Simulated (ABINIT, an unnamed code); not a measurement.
**ZrS2 (P-3m1): third-order response**

Aim: Raman and infrared lines of ZrS2 (P-3m1).

Program: ABINIT 10.8.3. Level of theory: DFT LDA, scalar-relativistic, plane waves, PseudoDojo norm-conserving pseudopotentials. Results are calculated unless marked as measured.

Report form: the programs' logs are mostly left out.

**1. Set-up**

The structure is trigonal, space group P-3m1 (No. 164). The conventional cell has a = 3.691 Å, b = 3.691 Å, c = 6.041 Å, α = 90.00°, β = 90.00°, γ = 120.00°. Nearest to Zr lie 6 S at 2.57 Å. Nearest to S lie 3 Zr at 2.57 Å. Farther neighbours and most contacts between anions are not listed.

**2. A first look**

A first run with smearing and empty bands tells whether the crystal has a gap, which decides between fixed occupations and smearing later on.

The input, probe.abi:

```
# ground state
tolvrs 1.0d-08
prtden 1
prtwf 1

# basis, mesh and filling
ecut 29.0
ngkpt 6 6 4
nshiftk 1
shiftk 0.0 0.0 0.0
istwfk *1
occopt 7
tsmear 0.005
nband 19
nstep 100
diemac 9.0
prtebands 0
prtgsr 0

# cell and atoms
acell 3*1.0 Angstrom
rprim 
    3.69138255 0.0 0.0
    -1.845691275 3.196831063 0.0
    0.0 0.0 6.04107701
ntypat 2
znucl 40 16
natom 3
typat 1 2 2
xred 
    0.0 0.0 0.0
    2/3 1/3 0.7620900300
    1/3 2/3 0.2379099700
pp_dirpath "./pseudo"
pseudos "Zr.upf, S.upf"
```

On the command line:

```console
OMP_NUM_THREADS=1 mpirun -n 16 abinit probe.abi > probe.log
```

Read from the output:

* volume per atom: 23.76 Å³
* pressure: -4.608 GPa
* gap on the k-mesh: 0.9486 eV

A gap of 0.95 eV opens on this mesh, so the crystal is taken as an insulator; the printed pressure holds the stress of the finite basis too.

**3. Relaxing the cell and atoms**

The harmonic expansion needs vanishing forces, and a free crystal bears no stress, so cell and atoms are brought to rest. Stress is more sensitive to the basis than forces are: the last 3 Ha under the cutoff are smoothed with ecutsm, and the cutoff is raised above that of the later runs.

The input, relax.abi:

```
# relaxation
ionmov 2
optcell 2
dilatmx 1.08
ntime 40
tolmxf 1.0d-05
tolvrs 1.0d-14
prtwf 0
prtden 0
chksymtnons 0

# basis, mesh and filling
ecut 36.0
ecutsm 3.0
ngkpt 9 9 4
nshiftk 1
shiftk 0.0 0.0 0.0
istwfk *1
occopt 1
nband 12
nstep 100
diemac 9.0
prtebands 0
prtgsr 0

# cell and atoms
acell 3*1.0 Angstrom
rprim 
    3.69138255 0.0 0.0
    -1.845691275 3.196831063 0.0
    0.0 0.0 6.04107701
ntypat 2
znucl 40 16
natom 3
typat 1 2 2
xred 
    0.0 0.0 0.0
    2/3 1/3 0.7620900300
    1/3 2/3 0.2379099700
pp_dirpath "./pseudo"
pseudos "Zr.upf, S.upf"
```

On the command line:

```console
OMP_NUM_THREADS=1 mpirun -n 16 abinit relax.abi > relax.log
```

The steps of the relaxation:

```
step  energy less that of the first step (eV)  largest force (eV/Å)  volume (Å³)
   1                                   0.0000                0.2905        71.29
   2                                  -0.0256                0.1094        70.31
   3                                  -0.0490                0.2952        68.13
   4                                  -0.0507                0.2697        68.08
   5                                  -0.0619                0.0335        66.84
   6                                  -0.0626                0.0409        66.73
   7                                  -0.0762                0.2137        62.00
   8                                  -0.0819                0.1009        63.62
   9                                  -0.0837                0.0402        63.40
  10                                  -0.0839                0.0005        63.28
  11                                  -0.0839                0.0002        63.30
```

```
conventional cell, symmetrised  before  after   change
                         a (Å)   3.691  3.596   -2.6 %
                         b (Å)   3.691  3.596   -2.6 %
                         c (Å)   6.041  5.652   -6.4 %
              volume (Å³/atom)   23.76  21.10  -11.2 %
```

The atoms that moved most (Å, as changes of fractional coordinates times the final cell):

```
atom     dx     dy      dz  length
  S3  0.000  0.000   0.107   0.107
  S2  0.000  0.000  -0.107   0.107
```

The relaxed structure:

```cif
data_structure
_symmetry_space_group_name_H-M 'P 1'
_symmetry_Int_Tables_number 1
_cell_length_a 3.5962
_cell_length_b 3.5962
_cell_length_c 5.6522
_cell_angle_alpha 90.000
_cell_angle_beta 90.000
_cell_angle_gamma 120.000
_cell_volume 63.30
loop_
_atom_site_label
_atom_site_type_symbol
_atom_site_fract_x
_atom_site_fract_y
_atom_site_fract_z
_atom_site_occupancy
Zr1 Zr 0.00000 0.00000 0.00000 1
S2 S 0.66667 0.33333 0.74313 1
S3 S 0.33333 0.66667 0.25687 1
```

This step gave:

* volume per atom: 21.10 Å³
* pressure: -0.001103 GPa

The volume changes by -11.2 % in this run and stands -11.2 % from the first cell.

**4. Ground state**

The response is built on these wavefunctions, so the potential is converged far more tightly than an energy would need. The mesh is shifted off Γ, since shifted meshes converge sums over the zone faster.

The input, gs.abi:

```
# ground state
tolvrs 1.0d-16
prtden 1
prtwf 1

# basis, mesh and filling
ecut 29.0
ngkpt 9 9 4
nshiftk 1
shiftk 0.0 0.0 0.5
istwfk *1
occopt 1
nband 12
nstep 100
diemac 9.0
prtebands 0
prtgsr 0

# cell and atoms
acell 3*1.0 Angstrom
rprim 
    3.5961579 0.0 0.0
    -1.79807895 3.114364097 0.0
    0.0 0.0 5.65224258
ntypat 2
znucl 40 16
natom 3
typat 1 2 2
xred 
    0.0 0.0 0.0
    2/3 1/3 0.7431318137
    1/3 2/3 0.2568681863
pp_dirpath "./pseudo"
pseudos "Zr.upf, S.upf"
```

On the command line:

```console
OMP_NUM_THREADS=1 mpirun -n 16 abinit gs.abi > gs.log
```

This step gave:

```
pressure : -0.1781 GPa
```

The cell stands at -0.18 GPa: the relaxation ran with a smoothed and higher cutoff and on another k mesh.

**5. Empty bands**

Empty bands on the ground state's density check that the gap assumed so far is there in this cell.

The input, gap.abi:

```
# empty bands on the ground state's density
iscf -2
getden_filepath "gso_DEN"
tolwfr 1.0d-12
nbdbuf 2
prtwf 0

# basis, mesh and filling
ecut 29.0
ngkpt 9 9 6
nshiftk 1
shiftk 0.0 0.0 0.0
istwfk *1
occopt 1
nband 16
nstep 100
diemac 9.0
prtebands 0
prtgsr 0

# cell and atoms
acell 3*1.0 Angstrom
rprim 
    3.5961579 0.0 0.0
    -1.79807895 3.114364097 0.0
    0.0 0.0 5.65224258
ntypat 2
znucl 40 16
natom 3
typat 1 2 2
xred 
    0.0 0.0 0.0
    2/3 1/3 0.7431318137
    1/3 2/3 0.2568681863
pp_dirpath "./pseudo"
pseudos "Zr.upf, S.upf"
```

On the command line:

```console
OMP_NUM_THREADS=1 mpirun -n 16 abinit gap.abi > gap.log
```

Numbers from this step:

```yaml
gap_on_the_k_mesh: 0.5067 eV
```

In this cell the gap on the mesh is 0.51 eV, indirect (smallest direct 1.3 eV), so fixed occupations hold.

**6. Linear response at Γ**

The derivative of the wavefunctions by k comes first, since the response to a field is built on it; then the field and the displacements that symmetry doesn't supply are solved at q = 0. By the 2n+1 theorem the first-order wavefunctions also give third derivatives: Raman tensors and the non-linear susceptibility.

It reads the wavefunctions written in step 4.

The input, dfpt_gamma.abi:

```
ndtset 3

# common to the responses
getwfk_filepath "gso_WFK"
kptopt 2
nqpt 1
qpt 0.0 0.0 0.0
asr 0
chneut 0

# d/dk
rfelfd1 2
rfdir1 1 1 1
iscf1 -3
tolwfr1 1.0d-20

# displacements, field
rfphon2 1
rfatpol2 1 3
rfdir2 1 1 1
rfelfd2 3
getddk2 1
tolvrs2 1.0d-10
prepanl2 1
prtden2 1

# third order
optdriver3 5
getden_filepath3 "gso_DEN"
get1den3 2
get1wf3 2
getddk3 1
d3e_pert1_elfd3 1
d3e_pert1_phon3 1
d3e_pert1_atpol3 1 3
d3e_pert1_dir3 1 1 1
d3e_pert2_elfd3 1
d3e_pert2_dir3 1 1 1
d3e_pert3_elfd3 1
d3e_pert3_dir3 1 1 1
usepead3 1
tolvrs3 1.0d-10

# basis, mesh and filling
ecut 29.0
ngkpt 9 9 4
nshiftk 1
shiftk 0.0 0.0 0.5
istwfk *1
occopt 1
nband 12
nstep 100
diemac 9.0
prtebands 0
prtgsr 0

# cell and atoms
acell 3*1.0 Angstrom
rprim 
    3.5961579 0.0 0.0
    -1.79807895 3.114364097 0.0
    0.0 0.0 5.65224258
ntypat 2
znucl 40 16
natom 3
typat 1 2 2
xred 
    0.0 0.0 0.0
    2/3 1/3 0.7431318137
    1/3 2/3 0.2568681863
pp_dirpath "./pseudo"
pseudos "Zr.upf, S.upf"
```

On the command line:

```console
OMP_NUM_THREADS=1 mpirun -n 16 abinit dfpt_gamma.abi > dfpt_gamma.log
```

Read from the output:

```
miss of the charge sum rule                                       : 0.08429 e
largest acoustic frequency at the zone centre before the sum rule : 0.35 cm⁻¹
highest optical zone-centre mode (no LO-TO term)                  : 326.2 cm⁻¹
lowest optical zone-centre mode                                   : 164.0 cm⁻¹
mean high-frequency dielectric constant                           : 11.82
largest Born charge in size (third of the trace)                  : 5.559 e
```

Born charge (rows field, columns displacement), before the sum rule (e), principal values of the symmetric part by kind of site:

```
atom  atoms with these values    low  middle   high   mean
 Zr1                        1   2.21    7.23   7.23   5.56
  S2                        2  -3.66   -3.66  -1.10  -2.81
```

In full for Zr1:

```
7.23 0.00 0.00
0.00 7.23 0.00
0.00 0.00 2.21
```

High-frequency dielectric tensor:

```
14.01  0.00  0.00
 0.00 14.01  0.00
 0.00  0.00  7.43
```

The acoustic modes at Γ come out as far as 0.3 cm⁻¹ from zero, where they should vanish, a small numerical error; the Born charges miss their sum rule by 0.084 e, too much: mesh or cutoff is short for the field response.

**7. Zone-centre analysis**

anaddb reads the merged derivatives, imposes the acoustic sum rule and charge neutrality, and adds the LO-TO term along chosen directions.

The input, anaddb.abi:

```
ddb_filepath "gamma_DDB"
output_file "anaddb.abo"
outdata_prefix "anaddb"
asr 1
chneut 1
enunit 2
eivec 1
nph1l 1
qph1l 0.0 0.0 0.0 1.0
dieflag 1
nph2l 3
qph2l 
    1.0 0.0 0.0 0.0
    0.0 0.0 1.0 0.0
    1.0 1.0 1.0 0.0
nlflag 1
ramansr 1
alphon 1
prtmbm 1
```

The input, mrgddb.in:

```
gamma_DDB
merged
3
dfpt_gammao_DS2_DDB
dfpt_gammao_DS3_DDB
gso_DDB
```

On the command line:

```console
mrgddb < mrgddb.in > mrgddb.log
OMP_NUM_THREADS=1 anaddb anaddb.abi > anaddb.log
```

This step gave:

```
mean static dielectric constant      : 39.12
highest mode moved by the LO-TO term : 346.4 cm⁻¹
```

No LO-TO term; unit eigenvectors of the mass-weighted matrix, from anaddb's displacements. Modes at Γ, with each element's share of the kinetic energy:

```
mode  frequency (cm⁻¹)  Zr %  S %
   1               0.0    59   41
   2               0.0    59   41
   3               0.0    59   41
   4             164.0    41   59
   5             164.0    41   59
   6             255.3     0  100
   7             255.3     0  100
   8             320.9     0  100
   9             326.2    41   59
```

Displacements in mode 5 (164.0 cm⁻¹), the largest set to 1:
```
Zr1  0.00 -0.70  0.00
S2   0.00  1.00  0.00
S3   0.00  1.00  0.00
```

Displacements in mode 9 (326.2 cm⁻¹), the largest set to 1:
```
Zr1  0.00  0.00  0.70
S2   0.00  0.00 -1.00
S3   0.00  0.00 -1.00
```

From anaddb's Raman susceptibilities, degenerate modes summed; transverse modes, the longitudinal lines of polar modes are not listed. Lines of the Raman spectrum (strongest = 100):

```
position (cm⁻¹)  lines merged  Raman activity (Å⁴/amu), powder, relative
            164             2                                        0.0
            255             2                                        5.6
            321             1                                        100
            326             1                                        0.0
```

Static dielectric tensor (ions relaxed, fixed cell):

```
54.49  0.00  0.00
 0.00 54.49  0.00
 0.00  0.00  8.37
```

Before neutrality was imposed the Born charges missed it by 0.084 e, so ε₀, the LO modes and the intensities above are not converged in mesh or cutoff.

**8. The same in the unnamed code**

The same cell, potentials and cutoff go through another code, on another k mesh. Its k mesh is centred on Γ.

This step: DFT LDA, scalar-relativistic, plane waves, PseudoDojo norm-conserving pseudopotentials (unnamed code).

The input, input.yaml:

```yaml
crystal:
  lattice:
    - [3.5961578999, 0.0, 0.0]
    - [-1.79807895, 3.1143640973, 0.0]
    - [0.0, 0.0, 5.6522425799]
  atoms:
    - { symbol: Zr, position: [0.0, 0.0, 0.0] }
    - { symbol: S, position: [0.6666666667, 0.3333333333, 0.7431318137] }
    - { symbol: S, position: [0.3333333333, 0.6666666667, 0.2568681863] }
kpoints:
  mp_grid: { grid: [12, 12, 6] }
hamiltonian:
  xc: lda
  pseudopotentials: { kind: nc, accuracy: standard }
scf:
  occupations: { method: fixed }
output:
  eigenvalues: true
basis:
  ecutwfc: 789.13
phonons:
  method: dfpt
  dielectric: true
  rigid_motions: translations
  raman: true
```

On the command line:

```console
dft run input.yaml --threads 16 --pin off --max-ram 32768MiB --backend cpu --events-out ev --progress --plain --runs-dir out
```

The job ended after 2.4 min (16 threads; peak memory 4.5 GiB; 35 min of CPU time).

This step gave:

* gap on the k-mesh: 0.4618 eV
* sum-rule residual before enforcement: 2.11e-4 eV/Å²
* miss of the charge sum rule: 0.001647 e
* estimated error of the dielectric tensor: 0.05771
* estimated error of the Born charges: 0.06179 e
* highest optical zone-centre mode (no LO-TO term): 326.1 cm⁻¹
* lowest optical zone-centre mode: 165.4 cm⁻¹
* mean high-frequency dielectric constant: 11.27
* largest Born charge in size (third of the trace): 5.448 e
* mean static dielectric constant: 36.65

Transverse modes. Infrared lines, with heights relative to the strongest:

```
position (cm⁻¹)  label  IR intensity ((D/Å)²/amu), degenerate modes summed, relative
            166     Eu                                                           100
            255     Eg                                                           0.0
            321    A1g                                                           0.0
            326    A2u                                                           5.0
```

Activity x (w_L - w)^4 (n + 1)/w, 532 nm, 300 K. Lines of the Raman spectrum (strongest = 100):

```
position (cm⁻¹)  label  Stokes intensity, strongest 100
            166     Eu                              0.0
            255     Eg                              6.7
            321    A1g                              100
            326    A2u                              0.0
```

The log warns that the force constants on this k mesh are to be taken as unconverged.

**9. Side by side: ABINIT PseudoDojo and the unnamed code, PseudoDojo**

Numbers from this step:

```yaml
root_mean_square_difference: 0.86 cm⁻¹
largest_difference: 1.49 cm⁻¹
```

Frequencies side by side, by row:

```
q (reciprocal lattice)  mode  ABINIT PseudoDojo (cm⁻¹)  unnamed, PseudoDojo (cm⁻¹)
                 0 0 0     1                         0                          0
                 0 0 0     2                         0                          0
                 0 0 0     3                         0                          0
                 0 0 0     4                       164                      165.4
                 0 0 0     5                       164                      165.4
                 0 0 0     6                     255.3                      255.4
                 0 0 0     7                     255.3                      255.4
                 0 0 0     8                     320.9                      320.9
                 0 0 0     9                     326.2                      326.1
```

The two runs side by side. Further quantities:

```
                                                                               quantity  ABINIT PseudoDojo  unnamed, PseudoDojo
                                                                                mean ε∞              11.82               11.27
largest Born charge in size (e; the first before, the second after the charge sum rule)              5.559               5.448
                                                         summed Raman activity (Å⁴/amu)               3591                4024
```

At the zone centre the largest difference (acoustic modes at Γ apart) is 0.5 % of the highest mode; the summed Raman activity differs by 11 %.

**10. Results**

* space group after relaxation: P-3m1
* volume per atom: 21.1 Å³
* highest optical zone-centre mode (no LO-TO term): 326.2 cm⁻¹
* lowest optical zone-centre mode: 164.0 cm⁻¹
* highest mode moved by the LO-TO term (probably not converged in the k mesh): 346.4 cm⁻¹
* mean high-frequency dielectric constant (probably not converged in the k mesh): 11.8
* largest Born charge in size (third of the trace) (probably not converged in the k mesh): 5.56 e
* mean static dielectric constant (probably not converged in the k mesh): 39.1
* imaginary optical modes at the zone centre (no q mesh in this session): none
* largest difference from the unnamed code, PseudoDojo: 1.49 cm⁻¹

In words: The largest Raman activity of ZrS2 (P-3m1) lies at 321 cm⁻¹. At the LDA level the optical modes of ZrS2 (P-3m1) at the zone centre (no LO-TO term) run from 164 to 326 cm⁻¹. Along the directions run, the highest mode that the macroscopic field moves lies at 346 cm⁻¹. Lattice motion raises the mean dielectric constant from 11.82 to 39.12. The Born charges miss their sum rule by 0.084 e, a sign that the k mesh or the cutoff is short for the field response. The Raman intensities rest on static tensors of the transverse modes; green light lies near or above this gap, where resonance changes them. ε∞, the Born charges and what follows from them are probably not converged in the k mesh. ABINIT PseudoDojo and the unnamed code, PseudoDojo differ by 0.9 cm⁻¹ in the root mean square and by 1.5 cm⁻¹ at most, 0.5 % of the highest mode compared (acoustic modes at Γ left out). The mean ε∞ is 11.82 against 11.27: the first is summed on the ground state's k mesh, while the unnamed code refines the mesh of its field response. These are harmonic frequencies at zero temperature: anharmonic shifts and linewidths and thermal expansion are left out. The unnamed code warns that the cutoff lies 17 % under the one recommended for these files; agreement at one cutoff is not convergence. The unnamed code's log warns that force constants on this k mesh are to be taken as unconverged. The structure comes from a database and need not be the phase that is stable at ambient conditions.

[Host names and launcher messages were left out of these logs when they were recorded.]

[Logs are printed without paths, hosts, clocks, repeated set-up lines and the standing remarks that a program may print on its own settings, such as how far it seeks lower states.]

[Hosts, paths, dates, database ids (printed as entryN), source tags and the programs' standing remarks are cut or masked in the printed files.]
